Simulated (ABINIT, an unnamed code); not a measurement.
# A GW chain in ABINIT: AlHO2 (Pmn2_1)

Wanted: ground state, empty states, screening and self-energy for AlHO2 (Pmn2_1).

Calculated with ABINIT 10.8.3; LDA and many-body steps on it, plane waves.

## 1. The structure

The structure is orthorhombic, space group Pmn2_1 (No. 31). The conventional cell has a = 2.832 Å, b = 4.224 Å, c = 4.712 Å, α = 90.00°, β = 90.00°, γ = 90.00°. Nearest to Al lie 6 O at 1.86 to 2.03 Å. Nearest to H lie 1 O at 1.05 Å. Nearest to O lie 1 H at 1.50 Å and 3 Al at 1.86 to 1.88 Å. Nearest to O lie 1 H at 1.05 Å and 3 Al at 1.96 to 2.03 Å. Farther neighbours and most contacts between anions are not listed.

The cell and positions come from the Crystallography Open Database and are kept as given unless a step says otherwise.

## 2. Ground state

This step: ABINIT 10.8.3; DFT, LDA, plane waves, norm-conserving pseudopotentials.

The ground-state density comes first.

Contents of run.abi:

```
acell 3*1.0 Angstrom
rprim 
  2.832030000000 0.000000000000 0.000000000000
  0.000000000000 4.224170000000 0.000000000000
  0.000000000000 0.000000000000 4.712470000000
ntypat 3
znucl 13 1 8
natom 8
typat 1 1 2 2 3 3 3 3
xred 
  0.000000000000 0.725100000000 0.000000000000
  0.500000000000 0.274900000000 0.500000000000
  0.000000000000 0.800200000000 0.483400000000
  0.500000000000 0.199800000000 0.983400000000
  0.000000000000 0.501300000000 0.656000000000
  0.500000000000 0.498700000000 0.156000000000
  0.000000000000 0.000800000000 0.353000000000
  0.500000000000 0.999200000000 0.853000000000
pp_dirpath "pseudos"
pseudos "Al.upf, H.upf, O.upf"
ecut 36
ngkpt 8 6 4
nshiftk 1
shiftk 0 0 0
kptopt 1
chksymbreak 0
nband 24
occopt 1
tolvrs 1e-10
nstep 60
prtwf 0
optforces 0
optstress 0
indata_prefix "in"
outdata_prefix "out"
tmpdata_prefix "tmp"
```

The run is started by

```console
OMP_NUM_THREADS=1 mpirun -n 4 abinit run.abi > log
```

Numbers of over 12 decimals in the logs are rounded to 6 here.

The program printed:

```text
.Version 10.8.3 of ABINIT. v10.8.2 released Aug 2026.

 Symmetries : space group Pm n 2_1 (# 31); Bravais oP (primitive ortho.)
================================================================================
 Values of the parameters that define the memory need of the present run
     intxc =       0    ionmov =       0      iscf =       7    lmnmax =       6
     lnmax =       6     mgfft =      50  mpssoang =       3    mqgrid =    3001
     natom =       8  nloc_mem =       1    nspden =       1   nspinor =       1
    nsppol =       1      nsym =       4    n1xccc =    2501    ntypat =       3
    occopt =       1   xclevel =       1
-    mband =          24        mffmem =           1         mkmem =          15
       mpw =        3946          nfft =       67500          nkpt =          60
================================================================================
  Rough estimation (10% accuracy) of disk space for files :
================================================================================

--------------------------------------------------------------------------------
------------- Echo of variables that govern the present computation ------------
--------------------------------------------------------------------------------
 -outvars: echo values of preprocessed input variables --------
            acell      1.8897261259E+00  1.8897261259E+00  1.8897261259E+00 Bohr

      chksymbreak           0
             ecut      3.60000000E+01 Hartree
-          fftalg         312

              ixc       -1012
              kpt      0.00000000E+00  0.00000000E+00  0.00000000E+00
                       1.25000000E-01  0.00000000E+00  0.00000000E+00
                       2.50000000E-01  0.00000000E+00  0.00000000E+00
                       3.75000000E-01  0.00000000E+00  0.00000000E+00
                       5.00000000E-01  0.00000000E+00  0.00000000E+00
                       0.00000000E+00  1.66666667E-01  0.00000000E+00
                       1.25000000E-01  1.66666667E-01  0.00000000E+00
                       2.50000000E-01  1.66666667E-01  0.00000000E+00
                       3.75000000E-01  1.66666667E-01  0.00000000E+00
   [... 39 further rows ...]
                       3.75000000E-01  1.66666667E-01  5.00000000E-01
                       5.00000000E-01  1.66666667E-01  5.00000000E-01
                       outvar_i_n : Printing only first  50 k-points.
         kptrlatt        8    0    0      0    6    0      0    0    4
          kptrlen      3.56211107E+01
P           mkmem          15
            natom           8
            nband          24
            ngfft          30      45      50
             nkpt          60
            nstep          60
             nsym           4
           ntypat           3
              occ      2.000000  2.000000  2.000000  2.000000  2.000000  2.000000
                       2.000000  2.000000  2.000000  2.000000  2.000000  2.000000
                       2.000000  2.000000  2.000000  2.000000  0.000000  0.000000
                       0.000000  0.000000  0.000000  0.000000  0.000000  0.000000
        optforces           0
        optstress           0
            prtwf           0
            rprim      2.8320300000E+00  0.0000000000E+00  0.0000000000E+00
[...]
spgroup          31

           tolvrs      1.00000000E-10

             xred      0.0000000000E+00  7.2510000000E-01  0.0000000000E+00
[...]
znucl       13.00000    1.00000    8.00000

================================================================================

 chkinp: Checking input parameters for consistency.

================================================================================
== DATASET  1 ==================================================================
-   mpi_nproc: 4, omp_nthreads: 1 (-1 if OMP is not activated)

--- !DatasetInfo
iteration_state: {dtset: 1, }
dimensions: {natom: 8, nkpt: 60, mband: 24, nsppol: 1, nspinor: 1, nspden: 1, mpw: 3946, }
cutoff_energies: {ecut:  36.0, pawecutdg:  -1.0, }
electrons: {nelect:   3.20000000E+01, charge:   0.00000000E+00, occopt:   1.00000000E+00, tsmear:   1.00000000E-02, }

 Real(R)+Recip(G) space primitive vectors, cartesian coordinates (Bohr,Bohr^-1):
 R(1)=  5.3517611  0.0000000  0.0000000  G(1)=  0.1868544  0.0000000  0.0000000
 R(2)=  0.0000000  7.9825244  0.0000000  G(2)=  0.0000000  0.1252737  0.0000000
 R(3)=  0.0000000  0.0000000  8.9052777  G(3)=  0.0000000  0.0000000  0.1122930
 Unit cell volume ucvol=  3.8043848E+02 bohr^3
 Angles (23,13,12)=  9.00000000E+01  9.00000000E+01  9.00000000E+01 degrees

 getcut: wavevector=  0.0000  0.0000  0.0000  ngfft=  30  45  50
         ecut(hartree)=     36.000   => boxcut(ratio)=   2.04078

--- Pseudopotential description ------------------------------------------------
- Al Generated using ONCVPSP code by D. R. Hamann
- 13.00000   3.00000  180309                  znucl, zion, pspdat
12 -1012 2 -1 1854                            pspcod,pspxc,lmax,lloc,mmax
     nproj     2     2     2
  pspatm : epsatm=    0.57439143
         --- l  ekb(1:nproj) -->
[...]
pspatm: atomic psp has been read  and splines computed

- H Generated using ONCVPSP code by D. R. Hamann
-  1.00000   1.00000  180309                  znucl, zion, pspdat
12 -1012 1 -1 1180                            pspcod,pspxc,lmax,lloc,mmax
     nproj     2     1     0
  pspatm : epsatm=    0.35439867
         --- l  ekb(1:nproj) -->
[...]
1   -0.275071
 pspatm: atomic psp has been read  and splines computed

- O Generated using ONCVPSP code by D. R. Hamann
-  8.00000   6.00000  201201                  znucl, zion, pspdat
12 -1012 2 -1 926                             pspcod,pspxc,lmax,lloc,mmax
     nproj     2     2     1
  pspatm : epsatm=    6.27558587
         --- l  ekb(1:nproj) -->
[...]
2   -1.033686
 pspatm: atomic psp has been read  and splines computed

   8.62717557E+02                                ecore*ucvol(ha*bohr**3)
--------------------------------------------------------------------------------

_setup2: Arith. and geom. avg. npw (full set) are    3924.766    3924.754

================================================================================

--- !BeginCycle
iteration_state: {dtset: 1, }
solver: {iscf: 7, nstep: 60, nline: 4, wfoptalg: 0, }
tolerances: {tolvrs: 1.00E-10, }

     iter   Etot(hartree)      deltaE(h)  residm     vres2
 ETOT  1  -71.974352094619    -7.197E+01 1.475E-01 6.271E+02
 ETOT  2  -72.041521370899    -6.717E-02 2.647E-02 5.173E+02
 ETOT  3  -72.302709329773    -2.612E-01 3.064E-02 4.308E+00
 ETOT  4  -72.304492482723    -1.783E-03 7.990E-03 4.496E-01
 ETOT  5  -72.304660343033    -1.679E-04 6.796E-03 9.927E-02
 ETOT  6  -72.304676405778    -1.606E-05 5.080E-03 3.461E-03
 ETOT  7  -72.304676717814    -3.120E-07 4.406E-03 5.655E-05
 ETOT  8  -72.304676729540    -1.173E-08 1.654E-03 7.557E-07
 ETOT  9  -72.304676729710    -1.705E-10 1.535E-03 7.370E-09
 ETOT 10  -72.304676729711    -5.826E-13 9.232E-04 2.805E-10
 ETOT 11  -72.304676729712    -1.478E-12 9.861E-04 5.662E-12

 At SCF step   11       vres2   =  5.66E-12 < tolvrs=  1.00E-10 =>converged.

--- !ResultsGS
iteration_state: {dtset: 1, }
comment   : Summary of ground state results
lattice_vectors:
- [  5.3517611,   0.0000000,   0.0000000, ]
- [  0.0000000,   7.9825244,   0.0000000, ]
- [  0.0000000,   0.0000000,   8.9052777, ]
lattice_lengths: [   5.35176,    7.98252,    8.90528, ]
lattice_angles: [ 90.000,  90.000,  90.000, ] # degrees, (23, 13, 12)
lattice_volume:   3.8043848E+02
convergence: {deltae: -1.478E-12, res2:  5.662E-12, residm:  9.861E-04, diffor:  0.000E+00, }
etotal    :  -7.23046767E+01
entropy   :   0.00000000E+00
fermie    :   1.64908941E-01
cartesian_stress_tensor: null
pressure_GPa: null
xred      :
- [  0.0000E+00,   7.2510E-01,   0.0000E+00, Al]
- [  5.0000E-01,   2.7490E-01,   5.0000E-01, Al]
- [  0.0000E+00,   8.0020E-01,   4.8340E-01,  H]
- [  5.0000E-01,   1.9980E-01,   9.8340E-01,  H]
- [  0.0000E+00,   5.0130E-01,   6.5600E-01,  O]
- [  5.0000E-01,   4.9870E-01,   1.5600E-01,  O]
- [  0.0000E+00,   8.0000E-04,   3.5300E-01,  O]
- [  5.0000E-01,   9.9920E-01,   8.5300E-01,  O]
cartesian_forces: null
force_length_stats: {min: null, max: null, mean: null, }

 Integrated electronic density in atomic spheres:
 ------------------------------------------------
 Atom  Sphere_radius  Integrated_density
[...]
================================================================================

 ----iterations are completed or convergence reached----

 Mean square residual over all n,k,spin=   56.028E-07; max=  98.612E-05
 reduced coordinates (array xred) for    8 atoms
[...]
0.500000000000      0.199800000000      0.983400000000
       0.000000000000      0.501300000000      0.656000000000
       0.500000000000      0.498700000000      0.156000000000
       0.000000000000      0.000800000000      0.353000000000
       0.500000000000      0.999200000000      0.853000000000
 rms dE/dt=  0.0000E+00; max dE/dt=  0.0000E+00; dE/dt below (all hartree)
    1       0.000000000000      0.000000000000      0.000000000000
    2       0.000000000000      0.000000000000      0.000000000000
    3       0.000000000000      0.000000000000      0.000000000000
    4       0.000000000000      0.000000000000      0.000000000000
    5       0.000000000000      0.000000000000      0.000000000000
    6       0.000000000000      0.000000000000      0.000000000000
    7       0.000000000000      0.000000000000      0.000000000000
    8       0.000000000000      0.000000000000      0.000000000000

 cartesian coordinates (angstrom) at end:
    1      0.000000     3.062946     0.000000
    2      1.416015     1.161224     2.356235
    3      0.000000     3.380181     2.278008
    4      1.416015     0.843989     4.634243
    5      0.000000     2.117576     3.091380
    6      1.416015     2.106594     0.735145
    7      0.000000     0.00337934     1.663502
    8      1.416015     4.220791     4.019737
 length scales=  1.889726125908  1.889726125908  1.889726125908 bohr
              =  1.000000000000  1.000000000000  1.000000000000 angstroms
 prteigrs : about to open file out_EIG
 Fermi (or HOMO) energy (hartree) =   0.16491   Average Vxc (hartree)=  -0.43280
 Eigenvalues (hartree) for nkpt=  60  k points:
 kpt#   1, nband= 24, wtk=  0.00521, kpt=  0.0000  0.0000  0.0000 (reduced coord)
  -0.55594   -0.48063   -0.44132   -0.43065   -0.12247   -0.05743   -0.02209   -0.00417
   0.05722    0.06814    0.09797    0.12256    0.12696    0.14371    0.15673    0.16491
   0.38583    0.49446    0.49970    0.55338    0.58117    0.64707    0.68689    0.71238
 prteigrs : prtvol=0 or 1, do not print more k-points.

--- !EnergyTerms
iteration_state     : {dtset: 1, }
comment             : Components of total free energy in Hartree
kinetic             :  4.82119344735312E+01
hartree             :  1.74075607591898E+01
xc                  : -1.97954798305098E+01
Ewald energy        : -5.69286697586159E+01
psp_core            :  2.26769268247611E+00
local_psp           : -5.29581577656142E+01
non_local_psp       : -1.05095572901696E+01
total_energy        : -7.23046767297124E+01
total_energy_eV     : -1.96751048588300E+03
band_energy         : -2.64897344373189E+00

== END DATASET(S) ==============================================================
================================================================================

 -outvars: echo values of variables after computation  --------
           etotal     -7.2304676730E+01
            nband          24
             nkpt          60
          spgroup          31
 [... the other variables as echoed above ...]

 Calculation completed.
```

Elapsed: 91 s, on 4 MPI ranks of Arm Neoverse N1, shared host; peak memory 0.38 GiB.

This step gave:

- total energy: -1967.5105 eV
- gap: 6.012 eV
- k of the valence top: 0, 0, 0
- k of the conduction bottom: 0, 0, 0
- least direct gap: 6.012 eV

The gap is direct, at Γ.

[end of part 1 of 3]

[Paths, hosts, dates, memory and timing lines, banners, echoed tables and standing remarks are left out of the program output.]

[Logs are printed without paths, hosts, clocks, repeated set-up lines and the standing remarks that a program may print on its own settings, such as how far it seeks lower states.]

[Runs of the session that timed out or met a known fault of the program may be left out.]

[Hosts, paths, dates, database ids (printed as entryN), source tags and the programs' standing remarks are cut or masked in the printed files.]

[G0W0 gaps are taken among the corrected bands and points alone; a level outside them can change the order at an edge.]

[Where the unnamed code stands beside ABINIT at settings called matched, ABINIT's density can come from a denser mesh and the files from another edition; pairs whose starting gaps differed by over 0.03 eV were left out, so agreement reads better than it is.]
